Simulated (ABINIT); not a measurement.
**Beyond one shot: MgO (Fm-3m)**

Wanted: G0W0 and self-consistent gaps of MgO (Fm-3m), with the cost of the cycles.

Method: PBEsol and many-body steps on it, plane waves, in ABINIT 10.8.3.

**Experimental background.**

- Gap 7.83 eV: literature experimental gap; bulk crystal (quoted in “Electronic structure of alkaline earth and post-transition metal oxides”, 2009, arxiv:0908.1581).

Most raw output is cut from this account.

**1. Starting point**

Symmetry: Fm-3m, No. 225, cubic system. Conventional cell: a = 4.194 Å, b = 4.194 Å, c = 4.194 Å, α = 90.00°, β = 90.00°, γ = 90.00°. Mg has 6 O at 2.10 Å nearest. Nearest to O lie 6 Mg at 2.10 Å. Farther neighbours and most contacts between anions are not listed.

The cell and positions are those that the Materials Project relaxed with its own functionals (PBE, PBE+U or r2SCAN), kept fixed.

**2. Empty states on the mesh, 6×6×6 mesh, 104 bands**

This step: ABINIT 10.8.3; DFT, PBEsol, plane waves, norm-conserving pseudopotentials.

The sums over transitions need many empty states on a uniform mesh; this step solves for them.

The input, run.abi:

```
acell 3*1.0 Angstrom
rprim 
  -0.000000000000 2.097001392700 2.097001392700
  2.097001392700 -0.000000000000 2.097001392700
  2.097001392700 2.097001392700 -0.000000000000
ntypat 2
znucl 12 8
natom 2
typat 1 2
xred 
  0.000000000000 0.000000000000 0.000000000000
  0.500000000000 0.500000000000 0.500000000000
pp_dirpath "pseudos"
pseudos "Mg.upf, O.upf"
ecut 38
ngkpt 6 6 6
nshiftk 1
shiftk 0 0 0
kptopt 1
chksymbreak 0
irdden 1
istwfk *1
nband 104
prtvol 0
optdriver 6
gwr_task "HDIAGO"
paral_kgb 0
occopt 1
indata_prefix "in"
outdata_prefix "out"
tmpdata_prefix "tmp"
```

Command:

```
> OMP_NUM_THREADS=1 mpirun -n 4 abinit run.abi > log
```

The job ended after 12 s (4 MPI ranks of Arm Neoverse V1, shared host; peak memory 0.7 GiB).

Numbers from this step:

* gap: 4.791 eV
* k of the valence top: 0, 0, 0
* k of the conduction bottom: 0, 0, 0
* least direct gap: 4.791 eV
* k points computed: 16
* lowest point of the top converged band, above the valence top: 150.5392 eV

On this mesh the gap is 4.791 eV.

The density comes from a self-consistent run that is not shown.

**3. Screening, 6×6×6 mesh, 96 bands, screening to 244.9 eV**

The RPA dielectric matrix is built and inverted for each q.

This step: RPA screening on PBEsol, plane waves, norm-conserving pseudopotentials.

run.abi, as its differences from that of step 2:

```diff
@@ -20,10 +20,11 @@
 chksymbreak 0
-irdden 1
 istwfk *1
-nband 104
-prtvol 0
-optdriver 6
-gwr_task "HDIAGO"
-paral_kgb 0
 occopt 1
+irdwfk 1
+optdriver 3
+nband 96
+ecuteps 9
+inclvkb 2
+awtr 1
+symchi 1
 indata_prefix "in"
```

The job ended after 74 s (4 MPI ranks; peak memory 0.78 GiB; 4.9 min of CPU time).

This step gave:

* ε∞ with local fields, on this mesh, along the program's q direction: 3.076
* the same without local fields: 3.300
* plasma frequency: 34.59 eV
* plane waves in the screening matrix: 169

Local fields lower ε∞ by 7 %.

**4. G0W0**

The self-energy is evaluated for the states that the input lists, and the levels follow from it, in one-shot runs by the linearised quasiparticle equation.

This step: G0W0 on PBEsol, plane waves, norm-conserving pseudopotentials.

run.abi, as its differences from that of step 3:

```diff
@@ -23,8 +23,19 @@
 irdwfk 1
-optdriver 3
+optdriver 4
 nband 96
+gwcalctyp 0
+ecutsigx 38
+symsigma 1
+nkptgw 3
+kptgw 
+  0.0000000000 0.0000000000 0.0000000000
+  0.5000000000 0.0000000000 0.0000000000
+  0.5000000000 0.5000000000 0.0000000000
+bdgw 
+  6 12
+  7 10
+  7 10
 ecuteps 9
-inclvkb 2
-awtr 1
-symchi 1
+irdscr 1
+ppmodel 1
 indata_prefix "in"
```

Wall time 15 s (4 MPI ranks); peak memory 0.82 GiB; 61 s of CPU time.

Numbers from this step:

```yaml
g0w0_gap_on_the_points_computed: 7.319 eV
starting_gap_on_the_mesh: 4.791 eV
k_of_the_valence_top: 0, 0, 0
k_of_the_conduction_bottom: 0, 0, 0
z_at_the_valence_top: 0.806
z_at_the_conduction_bottom: 0.853
least_direct_g0w0_gap_on_the_computed_points: 7.319 eV
```

The gap on the mesh goes from 4.79 eV to 7.32 eV, a correction of +2.53 eV.

**5. evGW0, cycle 1**

This step: evGW0 on PBEsol, plane waves, norm-conserving pseudopotentials.

run.abi, as its differences from that of step 4:

```diff
@@ -25,14 +25,40 @@
 nband 96
-gwcalctyp 0
+gwcalctyp 10
 ecutsigx 38
 symsigma 1
-nkptgw 3
+nkptgw 16
 kptgw 
   0.0000000000 0.0000000000 0.0000000000
+  0.1666666667 0.0000000000 0.0000000000
+  0.3333333333 0.0000000000 0.0000000000
   0.5000000000 0.0000000000 0.0000000000
+  0.1666666667 0.1666666667 0.0000000000
+  0.3333333333 0.1666666667 0.0000000000
+  0.5000000000 0.1666666667 0.0000000000
+  -0.3333333333 0.1666666667 0.0000000000
+  -0.1666666667 0.1666666667 0.0000000000
+  0.3333333333 0.3333333333 0.0000000000
+  0.5000000000 0.3333333333 0.0000000000
+  -0.3333333333 0.3333333333 0.0000000000
   0.5000000000 0.5000000000 0.0000000000
+  0.5000000000 0.3333333333 0.1666666667
+  -0.3333333333 0.3333333333 0.1666666667
+  -0.3333333333 0.5000000000 0.1666666667
 bdgw 
-  6 12
-  7 10
-  7 10
+  1 15
+  1 15
+  1 15
+  1 15
+  1 15
+  1 15
+  1 15
+  1 15
+  1 15
+  1 15
+  1 15
+  1 15
+  1 15
+  1 15
+  1 15
+  1 15
 ecuteps 9
```

It took 12 min on 4 MPI ranks; peak memory 1.1 GiB; 46 min of CPU time.

This step gave:

```
quasiparticle gap on the mesh                         : 7.856 eV
gap of the density functional on the mesh             : 4.791 eV
k of the valence top                                  : 0, 0, 0
k of the conduction bottom                            : 0, 0, 0
Z at the valence top                                  : 0.806
Z at the conduction bottom                            : 0.853
least direct quasiparticle gap on the computed points : 7.856 eV
```

Against G0W0 in ABINIT (6×6×6 mesh, 96 bands, screening to 244.9 eV, Godby-Needs plasmon pole), the gap moves by +0.537 eV. This first cycle still uses the starting levels; it takes the full correction, at all points of the mesh, and its linearised value is 7.319 eV.

**6. evGW0, cycle 2**

The corrected levels of the last cycle go back in.

run.abi, as its differences from that of step 5:

```diff
@@ -66,2 +66,3 @@
 ppmodel 1
+irdqps 1
 indata_prefix "in"
```

Run time: 12 min. Hardware: 4 MPI ranks; peak memory 1.1 GiB; 46 min of CPU time.

This step gave:

```
quasiparticle gap on the mesh                         : 7.710 eV
gap of the density functional on the mesh             : 4.791 eV
k of the valence top                                  : 0, 0, 0
k of the conduction bottom                            : 0, 0, 0
least direct quasiparticle gap on the computed points : 7.710 eV
```

Against the cycle before, the gap moves by −0.146 eV.

**7. evGW0, cycle 3**

run.abi is that of step 6.

Wall time 12 min (4 MPI ranks); peak memory 1.1 GiB; 46 min of CPU time.

Numbers from this step:

```yaml
quasiparticle_gap_on_the_mesh: 7.711 eV
gap_of_the_density_functional_on_the_mesh: 4.791 eV
k_of_the_valence_top: 0, 0, 0
k_of_the_conduction_bottom: 0, 0, 0
least_direct_quasiparticle_gap_on_the_computed_points: 7.711 eV
```

Against the cycle before, the gap moves by +0.001 eV.

**8. Screening, 6×6×6 mesh, 96 bands, screening to 244.9 eV**

This step: RPA screening on PBEsol, plane waves, norm-conserving pseudopotentials.

The input, run.abi:

```
acell 3*1.0 Angstrom
rprim 
  -0.000000000000 2.097001392700 2.097001392700
  2.097001392700 -0.000000000000 2.097001392700
  2.097001392700 2.097001392700 -0.000000000000
ntypat 2
znucl 12 8
natom 2
typat 1 2
xred 
  0.000000000000 0.000000000000 0.000000000000
  0.500000000000 0.500000000000 0.500000000000
pp_dirpath "pseudos"
pseudos "Mg.upf, O.upf"
ecut 38
ngkpt 6 6 6
nshiftk 1
shiftk 0 0 0
kptopt 1
chksymbreak 0
istwfk *1
occopt 1
irdwfk 1
optdriver 3
nband 96
ecuteps 9
inclvkb 2
awtr 1
symchi 1
gwcalctyp 10
mbpt_sciss 3.396 eV
nqptdm 1
qptdm 
  0 0 0
indata_prefix "in"
outdata_prefix "out"
tmpdata_prefix "tmp"
```

Elapsed: 4.2 s, on 4 MPI ranks; peak memory 0.59 GiB.

This step gave:

| Quantity | Value |
| --- | --- |
| ε∞ with local fields, on this mesh, along the program's q direction | 2.627 |
| the same without local fields | 2.781 |
| plasma frequency | 34.59 eV |
| plane waves in the screening matrix | 169 |

This screening uses the functional's bands under a rigid shift, the mean opening of the cycle before.

**9. Screening, 6×6×6 mesh, 96 bands, screening to 244.9 eV**

This step: RPA screening on PBEsol from quasiparticle energies, plane waves, norm-conserving pseudopotentials.

run.abi, as its differences from that of step 8:

```diff
@@ -29,7 +29,21 @@
 symchi 1
+irdqps 1
 gwcalctyp 10
-mbpt_sciss 3.396 eV
-nqptdm 1
+nqptdm 15
 qptdm 
-  0 0 0
+  0.1666666667 0.0000000000 0.0000000000
+  0.3333333333 0.0000000000 0.0000000000
+  0.5000000000 0.0000000000 0.0000000000
+  0.1666666667 0.1666666667 0.0000000000
+  0.3333333333 0.1666666667 0.0000000000
+  0.5000000000 0.1666666667 0.0000000000
+  -0.3333333333 0.1666666667 0.0000000000
+  -0.1666666667 0.1666666667 0.0000000000
+  0.3333333333 0.3333333333 0.0000000000
+  0.5000000000 0.3333333333 0.0000000000
+  -0.3333333333 0.3333333333 0.0000000000
+  0.5000000000 0.5000000000 0.0000000000
+  0.5000000000 0.3333333333 0.1666666667
+  -0.3333333333 0.3333333333 0.1666666667
+  -0.3333333333 0.5000000000 0.1666666667
 indata_prefix "in"
```

The input, mrgscr.stdin:

```
2
merged
q0_SCR
out_SCR
1
```

Command:

```
> OMP_NUM_THREADS=1 mpirun -n 4 abinit run.abi > log; mrgscr < mrgscr.stdin
```

Wall time 72 s (4 MPI ranks); peak memory 0.76 GiB; 4.8 min of CPU time.

This step gave:

```
plasma frequency                    : 34.59 eV
plane waves in the screening matrix : 169
```

This screening reads the quasiparticle levels of the cycle before.

**10. evGW, cycle 1**

This step: evGW on PBEsol, plane waves, norm-conserving pseudopotentials.

run.abi, as its differences from that of step 9:

```diff
@@ -23,12 +23,10 @@
 irdwfk 1
-optdriver 3
+optdriver 4
 nband 96
-ecuteps 9
-inclvkb 2
-awtr 1
-symchi 1
-irdqps 1
 gwcalctyp 10
-nqptdm 15
-qptdm 
+ecutsigx 38
+symsigma 1
+nkptgw 16
+kptgw 
+  0.0000000000 0.0000000000 0.0000000000
   0.1666666667 0.0000000000 0.0000000000
@@ -48,2 +46,23 @@
   -0.3333333333 0.5000000000 0.1666666667
+bdgw 
+  1 15
+  1 15
+  1 15
+  1 15
+  1 15
+  1 15
+  1 15
+  1 15
+  1 15
+  1 15
+  1 15
+  1 15
+  1 15
+  1 15
+  1 15
+  1 15
+ecuteps 9
+irdscr 1
+ppmodel 1
+irdqps 1
 indata_prefix "in"
```

Command:

```
> OMP_NUM_THREADS=1 mpirun -n 4 abinit run.abi > log
```

Run time: 12 min. Hardware: 4 MPI ranks; peak memory 1.1 GiB.

Numbers from this step:

```
quasiparticle gap on the mesh                         : 8.366 eV
gap of the density functional on the mesh             : 4.791 eV
k of the valence top                                  : 0, 0, 0
k of the conduction bottom                            : 0, 0, 0
least direct quasiparticle gap on the computed points : 8.366 eV
```

Against G0W0 in ABINIT (6×6×6 mesh, 96 bands, screening to 244.9 eV, Godby-Needs plasmon pole), the gap moves by +1.047 eV.

**11. Screening, 6×6×6 mesh, 96 bands, screening to 244.9 eV**

This step: RPA screening on PBEsol, plane waves, norm-conserving pseudopotentials.

The input, run.abi:

```
acell 3*1.0 Angstrom
rprim 
  -0.000000000000 2.097001392700 2.097001392700
  2.097001392700 -0.000000000000 2.097001392700
  2.097001392700 2.097001392700 -0.000000000000
ntypat 2
znucl 12 8
natom 2
typat 1 2
xred 
  0.000000000000 0.000000000000 0.000000000000
  0.500000000000 0.500000000000 0.500000000000
pp_dirpath "pseudos"
pseudos "Mg.upf, O.upf"
ecut 38
ngkpt 6 6 6
nshiftk 1
shiftk 0 0 0
kptopt 1
chksymbreak 0
istwfk *1
occopt 1
irdwfk 1
optdriver 3
nband 96
ecuteps 9
inclvkb 2
awtr 1
symchi 1
gwcalctyp 10
mbpt_sciss 4.121 eV
nqptdm 1
qptdm 
  0 0 0
indata_prefix "in"
outdata_prefix "out"
tmpdata_prefix "tmp"
```

Elapsed: 4.1 s, on 4 MPI ranks; peak memory 0.6 GiB; 16 s of CPU time.

Numbers from this step:

- ε∞ with local fields, on this mesh, along the program's q direction: 2.558
- the same without local fields: 2.702
- plasma frequency: 34.59 eV
- plane waves in the screening matrix: 169

This screening uses the functional's bands under a rigid shift, the mean opening of the cycle before.

**12. Screening, 6×6×6 mesh, 96 bands, screening to 244.9 eV**

This step: RPA screening on PBEsol from quasiparticle energies, plane waves, norm-conserving pseudopotentials.

run.abi, as its differences from that of step 11:

```diff
@@ -29,7 +29,21 @@
 symchi 1
+irdqps 1
 gwcalctyp 10
-mbpt_sciss 4.121 eV
-nqptdm 1
+nqptdm 15
 qptdm 
-  0 0 0
+  0.1666666667 0.0000000000 0.0000000000
+  0.3333333333 0.0000000000 0.0000000000
+  0.5000000000 0.0000000000 0.0000000000
+  0.1666666667 0.1666666667 0.0000000000
+  0.3333333333 0.1666666667 0.0000000000
+  0.5000000000 0.1666666667 0.0000000000
+  -0.3333333333 0.1666666667 0.0000000000
+  -0.1666666667 0.1666666667 0.0000000000
+  0.3333333333 0.3333333333 0.0000000000
+  0.5000000000 0.3333333333 0.0000000000
+  -0.3333333333 0.3333333333 0.0000000000
+  0.5000000000 0.5000000000 0.0000000000
+  0.5000000000 0.3333333333 0.1666666667
+  -0.3333333333 0.3333333333 0.1666666667
+  -0.3333333333 0.5000000000 0.1666666667
 indata_prefix "in"
```

mrgscr.stdin is that of step 9.

Command:

```
> OMP_NUM_THREADS=1 mpirun -n 4 abinit run.abi > log; mrgscr < mrgscr.stdin
```

Elapsed: 70 s, on 4 MPI ranks; peak memory 0.76 GiB.

This step gave:

```yaml
plasma_frequency: 34.59 eV
plane_waves_in_the_screening_matrix: 169
```

This screening reads the quasiparticle levels of the cycle before.

**13. evGW, cycle 2**

This step: evGW on PBEsol, plane waves, norm-conserving pseudopotentials.

run.abi, as its differences from that of step 12:

```diff
@@ -23,12 +23,10 @@
 irdwfk 1
-optdriver 3
+optdriver 4
 nband 96
-ecuteps 9
-inclvkb 2
-awtr 1
-symchi 1
-irdqps 1
 gwcalctyp 10
-nqptdm 15
-qptdm 
+ecutsigx 38
+symsigma 1
+nkptgw 16
+kptgw 
+  0.0000000000 0.0000000000 0.0000000000
   0.1666666667 0.0000000000 0.0000000000
@@ -48,2 +46,23 @@
   -0.3333333333 0.5000000000 0.1666666667
+bdgw 
+  1 15
+  1 15
+  1 15
+  1 15
+  1 15
+  1 15
+  1 15
+  1 15
+  1 15
+  1 15
+  1 15
+  1 15
+  1 15
+  1 15
+  1 15
+  1 15
+ecuteps 9
+irdscr 1
+ppmodel 1
+irdqps 1
 indata_prefix "in"
```

Command:

```
> OMP_NUM_THREADS=1 mpirun -n 4 abinit run.abi > log
```

Run time: 12 min. Hardware: 4 MPI ranks; peak memory 1.1 GiB; 46 min of CPU time.

This step gave:

| Quantity | Value |
| --- | --- |
| quasiparticle gap on the mesh | 8.456 eV |
| gap of the density functional on the mesh | 4.791 eV |
| k of the valence top | 0, 0, 0 |
| k of the conduction bottom | 0, 0, 0 |
| least direct quasiparticle gap on the computed points | 8.456 eV |

Against the cycle before, the gap moves by +0.090 eV.

**14. Screening, 6×6×6 mesh, 96 bands, screening to 244.9 eV**

This step: RPA screening on PBEsol, plane waves, norm-conserving pseudopotentials.

The input, run.abi:

```
acell 3*1.0 Angstrom
rprim 
  -0.000000000000 2.097001392700 2.097001392700
  2.097001392700 -0.000000000000 2.097001392700
  2.097001392700 2.097001392700 -0.000000000000
ntypat 2
znucl 12 8
natom 2
typat 1 2
xred 
  0.000000000000 0.000000000000 0.000000000000
  0.500000000000 0.500000000000 0.500000000000
pp_dirpath "pseudos"
pseudos "Mg.upf, O.upf"
ecut 38
ngkpt 6 6 6
nshiftk 1
shiftk 0 0 0
kptopt 1
chksymbreak 0
istwfk *1
occopt 1
irdwfk 1
optdriver 3
nband 96
ecuteps 9
inclvkb 2
awtr 1
symchi 1
gwcalctyp 10
mbpt_sciss 4.225 eV
nqptdm 1
qptdm 
  0 0 0
indata_prefix "in"
outdata_prefix "out"
tmpdata_prefix "tmp"
```

The job ended after 4.1 s (4 MPI ranks; peak memory 0.61 GiB).

Numbers from this step:

```
ε∞ with local fields, on this mesh, along the program's q direction : 2.549
the same without local fields                                       : 2.692
plasma frequency                                                    : 34.59 eV
plane waves in the screening matrix                                 : 169
```

This screening uses the functional's bands under a rigid shift, the mean opening of the cycle before.

**15. Screening, 6×6×6 mesh, 96 bands, screening to 244.9 eV**

This step: RPA screening on PBEsol from quasiparticle energies, plane waves, norm-conserving pseudopotentials.

run.abi, as its differences from that of step 14:

```diff
@@ -29,7 +29,21 @@
 symchi 1
+irdqps 1
 gwcalctyp 10
-mbpt_sciss 4.225 eV
-nqptdm 1
+nqptdm 15
 qptdm 
-  0 0 0
+  0.1666666667 0.0000000000 0.0000000000
+  0.3333333333 0.0000000000 0.0000000000
+  0.5000000000 0.0000000000 0.0000000000
+  0.1666666667 0.1666666667 0.0000000000
+  0.3333333333 0.1666666667 0.0000000000
+  0.5000000000 0.1666666667 0.0000000000
+  -0.3333333333 0.1666666667 0.0000000000
+  -0.1666666667 0.1666666667 0.0000000000
+  0.3333333333 0.3333333333 0.0000000000
+  0.5000000000 0.3333333333 0.0000000000
+  -0.3333333333 0.3333333333 0.0000000000
+  0.5000000000 0.5000000000 0.0000000000
+  0.5000000000 0.3333333333 0.1666666667
+  -0.3333333333 0.3333333333 0.1666666667
+  -0.3333333333 0.5000000000 0.1666666667
 indata_prefix "in"
```

mrgscr.stdin is that of step 12.

Command:

```
> OMP_NUM_THREADS=1 mpirun -n 4 abinit run.abi > log; mrgscr < mrgscr.stdin
```

It took 73 s on 4 MPI ranks; peak memory 0.76 GiB.

Numbers from this step:

```
plasma frequency                    : 34.59 eV
plane waves in the screening matrix : 169
```

This screening reads the quasiparticle levels of the cycle before.

(Continued in part 2 of 2.)

[Paths, hosts, dates, memory and timing lines, banners, echoed tables and standing remarks are left out of the program output.]

[Logs are printed without paths, hosts, clocks, repeated set-up lines and the standing remarks that a program may print on its own settings, such as how far it seeks lower states.]

[Runs of the session that timed out or met a known fault of the program may be left out.]

[Hosts, paths, dates, database ids (printed as entryN), source tags and the programs' standing remarks are cut or masked in the printed files.]

[G0W0 gaps are taken among the corrected bands and points alone; a level outside them can change the order at an edge.]

[Where the unnamed code stands beside ABINIT at settings called matched, ABINIT's density can come from a denser mesh and the files from another edition; pairs whose starting gaps differed by over 0.03 eV were left out, so agreement reads better than it is.]
